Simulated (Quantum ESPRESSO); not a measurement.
# Energy-loss spectra of AlP at finite momentum

What would EELS show for AlP at finite q? The cell comes from an older database entry, whose edges can differ from later determinations, mostly by under a per cent.

Program: Quantum ESPRESSO 7.5. Level of theory: DFT, PBE, plane waves with norm-conserving potentials (PseudoDojo 0.4.1), scalar-relativistic, Liouville-Lanczos linear response at finite momentum transfer. Results are calculated unless marked as measured.

The database entry behind the starting cell differs from later determinations by our own check (0.1 to 0.3 % short, probably kX units), so it need not match the best structure at ambient conditions.

**1. The structure**

Symmetry: F-43m, No. 216, cubic system. The conventional cell has a = 5.451 Å, b = 5.451 Å, c = 5.451 Å, α = 90.00°, β = 90.00°, γ = 90.00°. Nearest to P lie 4 Al at 2.36 Å. Nearest to Al lie 4 P at 2.36 Å. Farther neighbours are not listed.

Structure file:

```cif
data_structure
_symmetry_space_group_name_H-M 'F-43m'
_symmetry_Int_Tables_number 216
_cell_length_a 5.4510
_cell_length_b 5.4510
_cell_length_c 5.4510
_cell_angle_alpha 90.000
_cell_angle_beta 90.000
_cell_angle_gamma 90.000
_cell_volume 161.97
loop_
_atom_site_label
_atom_site_type_symbol
_atom_site_symmetry_multiplicity
_atom_site_Wyckoff_symbol
_atom_site_fract_x
_atom_site_fract_y
_atom_site_fract_z
_atom_site_occupancy
P1 P 4 c 0.25000 0.25000 0.25000 1
Al1 Al 4 a 0.00000 0.00000 0.00000 1
```

**2. Ground state**

First the ground state: is it a metal or has it a gap?

This step: DFT, PBE, plane waves with norm-conserving potentials (PseudoDojo 0.4.1), scalar-relativistic, ground state (Quantum ESPRESSO 7.5).

File scf.in:

```
&control
  calculation = 'scf'
  prefix = 'x'
  outdir = './tmp'
  pseudo_dir = './'
  verbosity = 'high'
/
&system
  ibrav = 0
  nat = 2
  ntyp = 2
  ecutwfc = 70
  occupations = 'smearing'
  smearing = 'fd'
  degauss = 0.003675
  nbnd = 8
/
&electrons
  conv_thr = 1e-09
  electron_maxstep = 100
/
ATOMIC_SPECIES
  P 1.0 P.upf
  Al 1.0 Al.upf
CELL_PARAMETERS angstrom
  0.000000000000 2.725500000000 2.725500000000
  2.725500000000 0.000000000000 2.725500000000
  2.725500000000 2.725500000000 0.000000000000
ATOMIC_POSITIONS crystal
  P 0.750000000000 0.750000000000 0.750000000000
  Al 0.000000000000 0.000000000000 0.000000000000
K_POINTS automatic
  10 10 10 0 0 0
```

Run with:

```console
$ mpirun -n 4 pw.x -nk 4 -in scf.in
```

Log:

```text
for quantum simulation of materials; please cite

     using ibrav=0 with symmetry is DISCOURAGED, use correct ibrav instead

     G-vector sticks info
     --------------------
     sticks:   dense  smooth     PW     G-vecs:    dense   smooth      PW
     Sum        1027    1027    313                21595    21595    3527

     Using Slab Decomposition

     bravais-lattice index     =            0
     lattice parameter (alat)  =       7.2838  a.u.
[...]
hartree contribution      =       1.83742049 Ry
     xc contribution           =      -6.30666928 Ry
     ewald contribution        =     -17.46871052 Ry

     convergence has been achieved in   8 iterations

     XML data file, charge density, pseudopotentials, collected wavefunctions

                                        0.00s GPU  (     408 calls)

=------------------------------------------------------------------------------=
   JOB DONE.
=------------------------------------------------------------------------------=
[key lines of the parts left out:]
!    total energy              =     -18.57690401 Ry
the Fermi energy is     5.8843 ev
```

Elapsed: 4.9 s, on 4 MPI ranks of Arm Neoverse V1, shared host; peak memory 0.06 GiB.

Numbers from this step:

* total energy: -18.58 Ry
* gap on the k-mesh: 1.567 eV
* direct gap on the mesh: 3.326 eV

There is a gap, 1.57 eV on this mesh (points off the mesh can give less).

**3. Ground state with the final occupations**

With the gap or the metal settled, the ground state is repeated with the fitting occupations, and the later steps take its density.

scf.in: that of step 2 with these lines changed.

```diff
@@ -12,6 +12,3 @@
   ecutwfc = 70
-  occupations = 'smearing'
-  smearing = 'fd'
-  degauss = 0.003675
-  nbnd = 8
+  occupations = 'fixed'
 /
```

Run with:

```console
$ mpirun -n 4 pw.x -nk 4 -in scf.in
```

Log:

```text
[banner, memory and clock lines left out]

     using ibrav=0 with symmetry is DISCOURAGED, use correct ibrav instead

     G-vector sticks info

     bravais-lattice index     =            0
     lattice parameter (alat)  =       7.2838  a.u.
     unit-cell volume          =     273.2531 (a.u.)^3
     number of atoms/cell      =            2
     number of atomic types    =            2
     number of electrons       =         8.00
     number of Kohn-Sham states=            4
[...]
!    total energy              =     -18.57690401 Ry
     estimated scf accuracy    <          7.9E-10 Ry

     The total energy is the sum of the following terms:
     one-electron contribution =       3.36104227 Ry
     hartree contribution      =       1.83743896 Ry
     xc contribution           =      -6.30667472 Ry
     ewald contribution        =     -17.46871052 Ry

     convergence has been achieved in  15 iterations

     XML data file, charge density, pseudopotentials, collected wavefunctions

                                        0.00s GPU  (     645 calls)
```

Elapsed: 5.1 s, on 4 MPI ranks; peak memory 0.06 GiB; 20 s of CPU time.

**4. Loss function, TDDFT**

At finite momentum transfer the loss function −Im 1/ε shows plasmons and single-particle transitions.

This step: DFT, PBE, plane waves with norm-conserving potentials (PseudoDojo 0.4.1), scalar-relativistic, Liouville-Lanczos linear response at finite momentum transfer (Quantum ESPRESSO 7.5).

File eels.in:

```
&lr_input
  prefix = 'x'
  outdir = './tmp'
  restart = .false.
/
&lr_control
  calculator = 'lanczos'
  itermax = 400
  q1 = 0.09202
  q2 = 0.0
  q3 = 0.0
  approximation = 'TDDFT'
  pseudo_hermitian = .true.
/
```

File spectrum.in:

```
&lr_input
  prefix = 'x'
  outdir = './tmp'
  eels = .true.
  itermax0 = 400
  itermax = 20000
  extrapolation = 'osc'
  epsil = 0.03675
  units = 1
  start = 0.0
  end = 40
  increment = 0.08
/
```

Run with:

```console
$ mpirun -n 4 turbo_eels.x -nk 4 -in eels.in
$ turbo_spectrum.x -in spectrum.in
```

Log:

```text
[banner, memory and clock lines left out]

     IMPORTANT: XC functional enforced from input :
     Exchange-correlation= PBE
                           (   1   4   3   4   0   0   0)
     Any further DFT definition will be discarded

     G-vector sticks info

     I. Timrov, N. Vast, R. Gebauer, and S. Baroni,
     Electron energy loss and inelastic x-ray scattering cross sections
     from time-dependent density-functional perturbation theory
     Phys. Rev. B 88, 064301 (2013); ibid. 91, 139901 (2015).

     I. Timrov, N. Vast, R. Gebauer, and S. Baroni,
     to time-dependent density-functional perturbation theory
     Comp. Phys. Commun. 196, 460 (2015).

     O. Motornyi, N. Vast, I. Timrov, O. Baseggio, S. Baroni, and A. Dal Corso
     Electron energy loss spectroscopy of bulk gold with ultrasoft
     pseudopotentials and the Liouville-Lanczos method
     Phys. Rev. B  102, 035156 (2020).

     Using the TDDFT approximation

     Transferred momentum: q = (   0.09202   0.00000   0.00000  ) in units 2*pi/a

     G-vector sticks info

     bravais-lattice index     =            0
     lattice parameter (alat)  =       7.2838  a.u.
     unit-cell volume          =     273.2531 (a.u.)^3
     number of atoms/cell      =            2
     number of atomic types    =            2
     number of electrons       =         8.00
     number of Kohn-Sham states=            4
     kinetic-energy cutoff     =      70.0000  Ry
     charge density cutoff     =     280.0000  Ry
     Exchange-correlation= PBE
                           (   1   4   3   4   0   0   0)

     celldm(1)=   7.283834  celldm(2)=   0.000000  celldm(3)=   0.000000
     celldm(4)=   0.000000  celldm(5)=   0.000000  celldm(6)=   0.000000

     crystal axes: (cart. coord. in units of alat)
               a(1) = (   0.000000   0.707107   0.707107 )
               a(2) = (   0.707107   0.000000   0.707107 )
               a(3) = (   0.707107   0.707107   0.000000 )

     reciprocal axes: (cart. coord. in units 2 pi/alat)
               b(1) = ( -0.707107  0.707107  0.707107 )
               b(2) = (  0.707107 -0.707107  0.707107 )
               b(3) = (  0.707107  0.707107 -0.707107 )

     ./P.upf
     Pseudo is Norm-conserving + core correction, Zval =  5.0
     Generated using ONCVPSP code by D. R. Hamann
     Using radial grid of 1298 points,  6 beta functions with:
                l(1) =   0
                l(2) =   0
                l(3) =   1
                l(4) =   1
                l(5) =   2
                l(6) =   2

     ./Al.upf
     Pseudo is Norm-conserving + core correction, Zval =  3.0
     Generated using ONCVPSP code by D. R. Hamann
     Using radial grid of 1876 points,  6 beta functions with:
                l(1) =   0
                l(2) =   0
                l(3) =   1
                l(4) =   1
                l(5) =   2
                l(6) =   2

     atomic species   valence    mass     pseudopotential
     P                 5.00     1.00000     P ( 1.00)
     Al                3.00     1.00000     Al( 1.00)

     24 Sym. Ops. (no inversion) found

   Cartesian axes

     site n.     atom                  positions (alat units)
         1        P      tau(   1) = (   1.0606602   1.0606602   1.0606602  )
         2        Al     tau(   2) = (   0.0000000   0.0000000   0.0000000  )

     number of k points=   610

     Number of k-points >= 100: set verbosity='high' to print them.

     Dense  grid:    21595 G-vectors     FFT dimensions: (  40,  40,  40)

     The potential is recalculated from file :

     Starting wfcs are    8 atomic wfcs

     Band Structure Calculation
     Davidson diagonalization with overlap

     ethr =  1.00E-11,  avg # of iterations = 16.6

     End of band structure calculation

     Number of k-points >= 100: set verbosity='high' to print the bands.

     highest occupied level (ev):     5.0785

     XML data file, pseudopotentials, collected wavefunctions

     bravais-lattice index     =            0
     lattice parameter (a_0)   =       7.2838  a.u.
     unit-cell volume          =     273.2531 (a.u.)^3
     number of atoms/cell      =            2
     number of atomic types    =            2
     kinetic-energy cut-off    =      70.0000  Ry
     charge density cut-off    =     280.0000  Ry
     Exchange-correlation= PBE
                           (   1   4   3   4   0   0   0)

     celldm(1)=    7.28383  celldm(2)=    0.00000  celldm(3)=    0.00000
     celldm(4)=    0.00000  celldm(5)=    0.00000  celldm(6)=    0.00000

     crystal axes: (cart. coord. in units of a_0)
               a(1) = (  0.0000  0.7071  0.7071 )
               a(2) = (  0.7071  0.0000  0.7071 )
               a(3) = (  0.7071  0.7071  0.0000 )

     reciprocal axes: (cart. coord. in units 2 pi/a_0)
               b(1) = ( -0.7071  0.7071  0.7071 )
               b(2) = (  0.7071 -0.7071  0.7071 )
               b(3) = (  0.7071  0.7071 -0.7071 )

     Atoms inside the unit cell:

   Cartesian axes

     site n.  atom      mass           positions (a_0 units)
        1     P       1.0000   tau( 1) = (    1.06066    1.06066    1.06066  )
        2     Al      1.0000   tau( 2) = (    0.00000    0.00000    0.00000  )

      4 Sym.Ops. (no q -> -q+G )

                                    s                        frac. trans.

      isym =  1     identity

 cryst.   s( 1) = (     1          0          0      )
                  (     0          1          0      )
                  (     0          0          1      )

 cart.    s( 1) = (  1.0000000 -0.0000000  0.0000000 )
                  ( -0.0000000  1.0000000  0.0000000 )
                  ( -0.0000000  0.0000000  1.0000000 )

 cryst.   s( 2) = (    -1          0          0      )
                  (    -1          0          1      )
                  (    -1          1          0      )

 cart.    s( 2) = (  1.0000000  0.0000000 -0.0000000 )
                  ( -0.0000000 -1.0000000 -0.0000000 )
                  ( -0.0000000 -0.0000000 -1.0000000 )

 cryst.   s( 3) = (    -1          0          0      )
                  (    -1          1          0      )
                  (    -1          0          1      )

 cart.    s( 3) = (  1.0000000 -0.0000000  0.0000000 )
                  ( -0.0000000 -0.0000000 -1.0000000 )
                  ( -0.0000000 -1.0000000 -0.0000000 )

 cryst.   s( 4) = (     1          0          0      )
                  (     0          0          1      )
                  (     0          1          0      )

 cart.    s( 4) = (  1.0000000  0.0000000 -0.0000000 )
                  ( -0.0000000  0.0000000  1.0000000 )
                  ( -0.0000000  1.0000000  0.0000000 )

     G cutoff =  376.2863  (  21595 G-vectors)     FFT grid: ( 40, 40, 40)
     number of k points=   610
                       cart. coord. in units 2pi/a_0
        k(    1) = (   0.0000000   0.0000000   0.0000000), wk =   0.0020000
        k(    2) = (   0.0920200   0.0000000   0.0000000), wk =   0.0000000
        k(    3) = (   0.0707107   0.0707107  -0.0707107), wk =   0.0040000
        k(    4) = (   0.1627307   0.0707107  -0.0707107), wk =   0.0000000
        k(    5) = (   0.1414214   0.1414214  -0.1414214), wk =   0.0040000
        k(    6) = (   0.2334414   0.1414214  -0.1414214), wk =   0.0000000
        k(    7) = (   0.2121320   0.2121320  -0.2121320), wk =   0.0040000
        k(    8) = (   0.3041520   0.2121320  -0.2121320), wk =   0.0000000
        k(    9) = (   0.2828427   0.2828427  -0.2828427), wk =   0.0040000
        k(   10) = (   0.3748627   0.2828427  -0.2828427), wk =   0.0000000
        k(   11) = (  -0.3535534  -0.3535534   0.3535534), wk =   0.0040000
        k(   12) = (  -0.2615334  -0.3535534   0.3535534), wk =   0.0000000
        k(   13) = (   0.1414214  -0.0000000   0.0000000), wk =   0.0020000
        k(   14) = (   0.2334414  -0.0000000   0.0000000), wk =   0.0000000
        k(   15) = (   0.2121320   0.0707107  -0.0707107), wk =   0.0040000
        k(   16) = (   0.3041520   0.0707107  -0.0707107), wk =   0.0000000
[...]
k(  553) = (  -0.6363961   0.0707107  -0.4949747), wk =   0.0080000
        k(  554) = (  -0.5443761   0.0707107  -0.4949747), wk =   0.0000000
        k(  555) = (   0.0707107  -0.4949747  -0.6363961), wk =   0.0080000
        k(  556) = (   0.1627307  -0.4949747  -0.6363961), wk =   0.0000000
        k(  557) = (   0.0707107   0.4949747  -0.6363961), wk =   0.0080000
        k(  558) = (   0.1627307   0.4949747  -0.6363961), wk =   0.0000000
        k(  559) = (  -0.0707107  -0.4949747  -0.6363961), wk =   0.0080000
        k(  560) = (   0.0213093  -0.4949747  -0.6363961), wk =   0.0000000
        k(  561) = (  -0
```

Elapsed: 5.2 min, on 4 MPI ranks; peak memory 0.2 GiB.

Numbers from this step:

| Item | Value |
| --- | --- |
| f-sum rule violated by | 13.43 % |
| centre of weight of the strongest loss peak in the window | 16.99 eV |

|q| = 0.15 Å⁻¹. The momentum lies along (1.00, 0.00, 0.00). The loss function −Im 1/ε(q,E), q = 0.15 Å⁻¹ by energy loss; read off at these points:

```tsv
energy loss (eV)	loss function −Im 1/ε(q,E), q = 0.15 Å⁻¹
0.0	0
1.0	0.00427
2.0	0.00905
3.0	0.0152
4.0	0.0259
5.0	0.0582
6.0	0.102
7.0	0.143
8.0	0.189
9.0	0.245
10.0	0.321
11.0	0.434
12.0	0.611
13.0	0.899
14.0	1.36
15.0	2.01
16.0	2.72
17.0	3.13
17.1	3.13
18.0	2.80
19.0	1.96
20.0	1.24
21.0	0.794
22.0	0.544
23.0	0.401
24.0	0.313
25.0	0.252
26.0	0.200
27.0	0.153
28.0	0.114
29.0	0.0854
30.0	0.0658
31.0	0.0527
32.0	0.0439
33.0	0.0378
34.0	0.0335
35.0	0.0305
36.0	0.0283
37.0	0.0265
38.0	0.0249
39.0	0.0232
40.0	0.0210
```

The loss function −Im 1/ε(q,E), q = 0.15 Å⁻¹ has its highest peak at 17.1 eV.

**5. Loss at larger momentum**

The inverse dielectric function at finite momentum is what electrons and inelastic X-rays measure.

eels.in: that of step 4 with these lines changed.

```diff
@@ -8,3 +8,3 @@
   itermax = 400
-  q1 = 0.09202
+  q1 = 0.18404
   q2 = 0.0
```

spectrum.in is that of step 4.

Log:

```text
[banner, memory and clock lines left out]

     IMPORTANT: XC functional enforced from input :
     Exchange-correlation= PBE
                           (   1   4   3   4   0   0   0)
     Any further DFT definition will be discarded

     G-vector sticks info

     I. Timrov, N. Vast, R. Gebauer, and S. Baroni,
     Electron energy loss and inelastic x-ray scattering cross sections
     from time-dependent density-functional perturbation theory
     Phys. Rev. B 88, 064301 (2013); ibid. 91, 139901 (2015).

     I. Timrov, N. Vast, R. Gebauer, and S. Baroni,
[...]
( -0.0000000  0.0000000  1.0000000 )
                  ( -0.0000000  1.0000000  0.0000000 )

     G cutoff =  376.2863  (  21595 G-vectors)     FFT grid: ( 40, 40, 40)
     number of k points=   610
                       cart. coord. in units 2pi/a_0
        k(    1) = (   0.0000000   0.0000000   0.0000000), wk =   0.0020000
        k(    2) = (   0.1840400   0.0000000   0.0000000), wk =   0.0000000
        k(    3) = (   0.0707107   0.0707107  -0.0707107), wk =   0.0040000
[...]
k(  559) = (  -0.0707107  -0.4949747  -0.6363961), wk =   0.0080000
        k(  560) = (   0.1133293  -0.4949747  -0.6363961), wk =   0.0000000
        k(  561) = (  -0
```

Run time: 5.6 min. Hardware: 4 MPI ranks; peak memory 0.2 GiB.

Numbers from this step:

* f-sum rule violated by: 13.48 %
* centre of weight of the strongest loss peak in the window: 17.21 eV

|q| = 0.30 Å⁻¹. The momentum lies along (1.00, 0.00, 0.00). The loss function −Im 1/ε(q,E), q = 0.30 Å⁻¹ by energy loss; read off at these points:

```tsv
energy loss (eV)	loss function −Im 1/ε(q,E), q = 0.30 Å⁻¹
0.0	0
2.0	0.00890
4.0	0.0252
6.0	0.101
8.0	0.189
10.0	0.334
12.0	0.636
14.0	1.28
16.0	2.45
17.4	3.00
18.0	2.82
20.0	1.36
22.0	0.608
24.0	0.334
26.0	0.196
28.0	0.111
30.0	0.068
32.0	0.0476
34.0	0.0370
36.0	0.0304
38.0	0.0256
40.0	0.0212
```

The centre of weight of the strongest loss peak goes from 17.0 to 17.2 eV, at about the same cost.

**6. Loss at larger momentum**

eels.in: that of step 5 with these lines changed.

```diff
@@ -8,3 +8,3 @@
   itermax = 400
-  q1 = 0.18404
+  q1 = 0.27605
   q2 = 0.0
```

spectrum.in is that of step 5.

Log:

```text
[banner, memory and clock lines left out]

     IMPORTANT: XC functional enforced from input :
     Exchange-correlation= PBE
                           (   1   4   3   4   0   0   0)
     Any further DFT definition will be discarded

     G-vector sticks info

     I. Timrov, N. Vast, R. Gebauer, and S. Baroni,
     Electron energy loss and inelastic x-ray scattering cross sections
     from time-dependent density-functional perturbation theory
     Phys. Rev. B 88, 064301 (2013); ibid. 91, 139901 (2015).

     I. Timrov, N. Vast, R. Gebauer, and S. Baroni,
[...]
( -0.0000000  0.0000000  1.0000000 )
                  ( -0.0000000  1.0000000  0.0000000 )

     G cutoff =  376.2863  (  21595 G-vectors)     FFT grid: ( 40, 40, 40)
     number of k points=   610
                       cart. coord. in units 2pi/a_0
        k(    1) = (   0.0000000   0.0000000   0.0000000), wk =   0.0020000
        k(    2) = (   0.2760500   0.0000000   0.0000000), wk =   0.0000000
        k(    3) = (   0.0707107   0.0707107  -0.0707107), wk =   0.0040000
[...]
k(  559) = (  -0.0707107  -0.4949747  -0.6363961), wk =   0.0080000
        k(  560) = (   0.2053393  -0.4949747  -0.6363961), wk =   0.0000000
        k(  561) = (  -0
```

Elapsed: 5.6 min, on 4 MPI ranks; peak memory 0.2 GiB.

Numbers from this step:

* f-sum rule violated by: 13.63 %
* centre of weight of the strongest loss peak in the window: 17.57 eV

|q| = 0.45 Å⁻¹. The momentum lies along (1.00, 0.00, 0.00). Table of loss function −Im 1/ε(q,E), q = 0.45 Å⁻¹ by energy loss; read off at these points:

```tsv
energy loss (eV)	loss function −Im 1/ε(q,E), q = 0.45 Å⁻¹
0.0	0
1.0	0.00410
2.0	0.00869
3.0	0.0146
4.0	0.0245
5.0	0.0550
6.0	0.101
7.0	0.140
8.0	0.185
9.0	0.250
10.0	0.346
11.0	0.484
12.0	0.671
13.0	0.904
14.0	1.19
15.0	1.56
16.0	2.07
17.0	2.63
17.7	2.79
18.0	2.76
19.0	2.23
20.0	1.55
21.0	1.05
22.0	0.720
23.0	0.508
24.0	0.365
25.0	0.266
26.0	0.195
27.0	0.146
28.0	0.112
29.0	0.0885
30.0	0.0724
31.0	0.0612
32.0	0.0532
33.0	0.0470
34.0	0.0420
35.0	0.0376
36.0	0.0337
37.0	0.0302
38.0	0.0271
39.0	0.0243
40.0	0.0218
```

The centre of weight of the strongest loss peak goes from 17.0 to 17.6 eV, at about the same cost.

[end of part 1 of 2]

[Machine, clock, banner and «Message from routine» lines are left out of the logs.]

[Logs are printed without paths, hosts, clocks, repeated set-up lines and the standing remarks that a program may print on its own settings, such as how far it seeks lower states.]

[Hosts, paths, dates, database ids (printed as entryN), source tags and the programs' standing remarks are cut or masked in the printed files.]
